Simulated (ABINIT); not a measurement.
# NaCoO2 (P6_3/mmc): bands and cutoff in G0W0 with ABINIT, part 2 of 2

Wanted: a converged G0W0 gap of NaCoO2 (P6_3/mmc), or an estimate of the limit.

ABINIT 10.8.3; LDA and many-body steps on it, plane waves. Known limits of the many-body steps: not at the basis limit; no spin polarisation; d states lean on the start; coarse k mesh.

So far. Step 3 (Screening, 3×3×1 mesh, 59 bands, screening to 62.6 eV): Local fields lower ε∞ by 4 %. On a Γ-centred mesh this coarse the value itself is usually too large, while a short band sum pulls it down. Step 4 (59 bands, 62.6 eV): The gap on the mesh goes from 0.83 eV to 2.27 eV, a correction of +1.45 eV.

**6. 106 bands, 114.3 eV**

This step: G0W0 on LDA, plane waves, norm-conserving pseudopotentials.

Input file run.abi:

```
acell 3*1.0 Angstrom
rprim 
  2.877190663968 0.000000000007 0.000000000000
  -1.438595331990 2.491720206524 0.000000000000
  0.000000000000 0.000000000000 10.389859300000
ntypat 3
znucl 11 27 8
natom 8
typat 1 1 2 2 3 3 3 3
xred 
  0.666666666667 0.333333333333 0.250000000000
  0.333333333333 0.666666666667 0.750000000000
  -0.000000000000 -0.000000000000 0.500000000000
  -0.000000000000 -0.000000000000 0.000000000000
  0.333333333333 0.666666666667 0.404821040000
  0.666666666667 0.333333333333 0.595178960000
  0.666666666667 0.333333333333 0.904821040000
  0.333333333333 0.666666666667 0.095178960000
pp_dirpath "pseudos"
pseudos "Na.upf, Co.upf, O.upf"
ecut 42
ngkpt 3 3 1
nshiftk 1
shiftk 0 0 0
kptopt 1
chksymbreak 0
istwfk *1
occopt 1
irdwfk 1
optdriver 4
nband 106
gwcalctyp 0
ecutsigx 42
symsigma 1
nkptgw 2
kptgw 
  0.0000000000 0.0000000000 0.0000000000
  0.3333333333 0.0000000000 0.0000000000
bdgw 
  37 40
  37 40
ecuteps 4.2
irdscr 1
ppmodel 1
indata_prefix "in"
outdata_prefix "out"
tmpdata_prefix "tmp"
```

The run is started by

```
$ OMP_NUM_THREADS=1 mpirun -n 4 abinit run.abi > log
```

Numbers of over 12 decimals in the logs are rounded to 6 here.

The log of the run:

```text
.Version 10.8.3 of ABINIT. v10.8.2 released Aug 2026.

 Symmetries : space group P6_3/m m c (#194); Bravais hP (primitive hexag.)
[... echo of the input left out ...]
== DATASET  1 ==================================================================
-   mpi_nproc: 4, omp_nthreads: 1 (-1 if OMP is not activated)

--- !DatasetInfo
iteration_state: {dtset: 1, }
dimensions: {natom: 8, nkpt: 3, mband: 106, nsppol: 1, nspinor: 1, nspden: 1, mpw: 6582, }
cutoff_energies: {ecut:  42.0, pawecutdg:  -1.0, }
electrons: {nelect:   7.60000000E+01, charge:   0.00000000E+00, occopt:   1.00000000E+00, tsmear:   1.00000000E-02, }

 SIGMA: Calculation of the GW corrections

 Based on a program developped by R.W. Godby, V. Olevano, G. Onida, and L. Reining.
 Incorporated in ABINIT by V. Olevano, G.-M. Rignanese, and M. Torrent.
.Using double precision arithmetic ; gwpc =  8

[... cell and pseudopotentials left out ...]
--------------------------------------------------------------------------------

 ==== K-mesh for the wavefunctions ====
 Number of points in the irreducible wedge :     3
[... list of points left out ...]
 Together with 24 symmetry operations and time-reversal symmetry
 yields     9 points in the full Brillouin Zone.

 ==== Q-mesh for screening function ====
 Number of points in the irreducible wedge :     3
[... list of points left out ...]
 Together with 24 symmetry operations and time-reversal symmetry
 yields     9 points in the full Brillouin Zone.

 vcoul_init : cutoff-mode = AUXILIARY_FUNCTION
 q-points for optical limit:   1
     1)      0.000010    0.000020    0.000030
 setmesh: FFT mesh size selected  =    27x   27x  120
          total number of points  =        87480

 Number of electrons calculated from density =   76.0000; Expected =   76.0000
[...]
number of omega for Sigma on real axis              0
 max omega for Sigma on real axis  [eV]           0.00
 zcut for avoiding poles [eV]                     0.10

 EPSILON^-1 parameters (SCR file):
 dimension of the eps^-1 matrix on file            229
 dimension of the eps^-1 matrix used               229
 number of plane-waves for wavefunctions          6483
 number of bands                                   106
 number of q-points in IBZ                           3
 number of frequencies                               2
 number of real frequencies                          1
 number of imag frequencies                          1

 matrix elements of self-energy operator (all in [eV])

 Perturbative Calculation

--- !SelfEnergy_ee
iteration_state: {dtset: 1, }
kpoint     : [   0.000,    0.000,    0.000, ]
spin       : 1
KS_gap     :    1.808
QP_gap     :    2.841
Delta_QP_KS:    1.034
data: !SigmaeeData |
     Band     E0 <VxcDFT>   SigX SigC(E0)      Z dSigC/dE  Sig(E)    E-E0       E
       37   6.241 -27.669 -34.977   7.968   0.721  -0.388 -27.194   0.476   6.716
       38   6.456 -27.669 -34.797   7.780   0.723  -0.383 -27.198   0.471   6.927
       39   8.264 -27.210 -21.716  -3.422   0.726  -0.377 -25.705   1.505   9.769
[...]
--- !SelfEnergy_ee
iteration_state: {dtset: 1, }
kpoint     : [   0.333,    0.000,    0.000, ]
spin       : 1
KS_gap     :    0.922
QP_gap     :    1.896
Delta_QP_KS:    0.974
data: !SigmaeeData |
     Band     E0 <VxcDFT>   SigX SigC(E0)      Z dSigC/dE  Sig(E)    E-E0       E
[...]
39   7.285 -26.933 -20.826  -4.096   0.735  -0.360 -25.454   1.479   8.763
       40   7.677 -27.640 -21.766  -3.805   0.729  -0.371 -26.131   1.509   9.185

== END DATASET(S) ==============================================================
================================================================================

 -outvars: echo values of variables after computation  --------
           etotal      0.0000000000E+00
            nband         106
             nkpt           3
          spgroup         194
 [... the other variables as echoed above ...]

 Calculation completed.
```

Elapsed: 6.4 s, on 4 MPI ranks of Intel Xeon 6975P-C (Granite Rapids), shared host; peak memory 0.72 GiB; 24 s of CPU time.

Numbers from this step:

| Property | Result |
| --- | --- |
| G0W0 gap on the points computed | 1.836 eV |
| starting gap on the mesh | 0.8289 eV |
| k of the valence top | 0, 0, 0 |
| k of the conduction bottom | 0.3333, 0, 0 |
| Z at the valence top | 0.723 |
| Z at the conduction bottom | 0.735 |
| least direct G0W0 gap on the computed points | 1.896 eV |

Against G0W0 in ABINIT (3×3×1 mesh, 59 bands, screening to 62.6 eV, Godby-Needs plasmon pole), the gap moves by −0.438 eV.

**7. Screening, 3×3×1 mesh, 207 bands, screening to 176.9 eV**

This step: RPA screening on LDA, plane waves, norm-conserving pseudopotentials.

run.abi: that of step 6 with these lines changed.

```diff
@@ -29,17 +29,8 @@
 irdwfk 1
-optdriver 4
-nband 106
-gwcalctyp 0
-ecutsigx 42
-symsigma 1
-nkptgw 2
-kptgw 
-  0.0000000000 0.0000000000 0.0000000000
-  0.3333333333 0.0000000000 0.0000000000
-bdgw 
-  37 40
-  37 40
-ecuteps 4.2
-irdscr 1
-ppmodel 1
+optdriver 3
+nband 207
+ecuteps 6.5
+inclvkb 2
+awtr 1
+symchi 1
 indata_prefix "in"
```

The log of the run:

```text
.Version 10.8.3 of ABINIT. v10.8.2 released Aug 2026.

 Symmetries : space group P6_3/m m c (#194); Bravais hP (primitive hexag.)
[... echo of the input left out ...]
== DATASET  1 ==================================================================
-   mpi_nproc: 4, omp_nthreads: 1 (-1 if OMP is not activated)

--- !DatasetInfo
iteration_state: {dtset: 1, }
dimensions: {natom: 8, nkpt: 3, mband: 207, nsppol: 1, nspinor: 1, nspden: 1, mpw: 6582, }
cutoff_energies: {ecut:  42.0, pawecutdg:  -1.0, }
[...]
--------------------------------------------------------------------------------
[... chi0 elements left out ...]
 For q-point:  0.000010 0.000020 0.000030
  dielectric constant =   9.1183
  dielectric constant without local fields =   9.9113

  Average fulfillment of the sum rule on Im[epsilon] for q-point    1 :     59.96  [%]
[... wings left out ...]
  q-point number  2        q = ( 0.333333, 0.000000, 0.000000) [r.l.u.]
--------------------------------------------------------------------------------
[... chi0 elements left out ...]
  Average fulfillment of the sum rule on Im[epsilon] for q-point    2 :     57.70  [%]

 [... 1 further q-points ...]
```

Wall time 48 s (4 MPI ranks); peak memory 1.1 GiB; 3.2 min of CPU time.

Numbers from this step:

| Quantity | Value |
| --- | --- |
| ε∞ with local fields, on this mesh, along the program's q direction | 9.118 |
| the same without local fields | 9.911 |
| plasma frequency | 37.51 eV |
| plane waves in the screening matrix | 401 |

**8. 207 bands, 176.9 eV**

This step: G0W0 on LDA, plane waves, norm-conserving pseudopotentials.

run.abi: that of step 7 with these lines changed.

```diff
@@ -29,8 +29,17 @@
 irdwfk 1
-optdriver 3
+optdriver 4
 nband 207
+gwcalctyp 0
+ecutsigx 42
+symsigma 1
+nkptgw 2
+kptgw 
+  0.0000000000 0.0000000000 0.0000000000
+  0.3333333333 0.0000000000 0.0000000000
+bdgw 
+  37 40
+  37 40
 ecuteps 6.5
-inclvkb 2
-awtr 1
-symchi 1
+irdscr 1
+ppmodel 1
 indata_prefix "in"
```

The log of the run:

```text
.Version 10.8.3 of ABINIT. v10.8.2 released Aug 2026.

 Symmetries : space group P6_3/m m c (#194); Bravais hP (primitive hexag.)
[... echo of the input left out ...]
== DATASET  1 ==================================================================
-   mpi_nproc: 4, omp_nthreads: 1 (-1 if OMP is not activated)

--- !DatasetInfo
iteration_state: {dtset: 1, }
dimensions: {natom: 8, nkpt: 3, mband: 207, nsppol: 1, nspinor: 1, nspden: 1, mpw: 6582, }
cutoff_energies: {ecut:  42.0, pawecutdg:  -1.0, }
[...]
Band     E0 <VxcDFT>   SigX SigC(E0)      Z dSigC/dE  Sig(E)    E-E0       E
[...]
39   7.285 -26.933 -20.826  -4.254   0.743  -0.346 -25.556   1.377   8.661
       40   7.677 -27.640 -21.766  -3.984   0.737  -0.356 -26.246   1.394   9.071

== END DATASET(S) ==============================================================
================================================================================

 -outvars: echo values of variables after computation  --------
           etotal      0.0000000000E+00
            nband         207
             nkpt           3
          spgroup         194
 [... the other variables as echoed above ...]

 Calculation completed.
```

Elapsed: 14 s, on 4 MPI ranks; peak memory 0.9 GiB; 55 s of CPU time.

This step gave:

```
G0W0 gap on the points computed              : 1.868 eV
starting gap on the mesh                     : 0.8289 eV
k of the valence top                         : 0, 0, 0
k of the conduction bottom                   : 0.3333, 0, 0
least direct G0W0 gap on the computed points : 1.911 eV
```

Against G0W0 in ABINIT (3×3×1 mesh, 106 bands, screening to 114.3 eV, Godby-Needs plasmon pole), the gap moves by +0.032 eV.

**9. Side by side**

Times are wall times on 4 MPI ranks of Intel Xeon 6975P-C (Granite Rapids), shared host, good to a factor of about two. A run's time includes the screening step that it read.

| run | mesh | bands | screening cutoff (eV) | DFT gap (eV) | gap on the mesh (eV) | direct (eV) | ε∞ used | time |
| --- | --- | --- | --- | --- | --- | --- | --- | --- |
| 59 bands, 62.6 eV | 3×3×1 | 59 | 62.6 | 0.829 | 2.274 | 2.322 | 9.23 | 13 s |
| 106 bands, 114.3 eV | 3×3×1 | 106 | 114.3 | 0.829 | 1.836 | 1.896 | 9.29 | 29 s |
| 207 bands, 176.9 eV | 3×3×1 | 207 | 176.9 | 0.829 | 1.868 | 1.911 | 9.12 | 62 s |

**10. What came out**

| Item | Value |
| --- | --- |
| 59 bands, 62.6 eV | 2.274 eV |
| 106 bands, 114.3 eV | 1.836 eV |
| 207 bands, 176.9 eV | 1.868 eV |
| known limits | not at the basis limit; no spin polarisation; d states lean on the start; coarse k mesh |

**Reading.** From the first rung to the last the gap moves by −0.41 eV for 4.7 times the time. The gap turns back along the series, so no limit is drawn from it. In the G0W0 runs levels were corrected at 2 k points alone, so a gap called «on the mesh» is the least over those, and an edge elsewhere would be missed. A denser mesh or path gives a starting gap of 0.60 eV: the GW mesh misses a band edge, so its gaps are not the fundamental one. The 3×3×1 mesh is coarse for this cell, which bears on the long-range parts of exchange and screening. The runs have no spin polarisation. For a closed low-spin shell that is the natural state; where a d or f shell is open it is a constraint, and the gap is then not the crystal's own. With d states at the gap, one-shot GW leans hard on its start.

[Paths, hosts, dates, memory and timing lines, banners, echoed tables and standing remarks are left out of the program output.]

[Logs are printed without paths, hosts, clocks, repeated set-up lines and the standing remarks that a program may print on its own settings, such as how far it seeks lower states.]

[Runs of the session that timed out or met a known fault of the program may be left out.]

[Hosts, paths, dates, database ids (printed as entryN), source tags and the programs' standing remarks are cut or masked in the printed files.]

[G0W0 gaps are taken among the corrected bands and points alone; a level outside them can change the order at an edge.]

[Where the unnamed code stands beside ABINIT at settings called matched, ABINIT's density can come from a denser mesh and the files from another edition; pairs whose starting gaps differed by over 0.03 eV were left out, so agreement reads better than it is.]
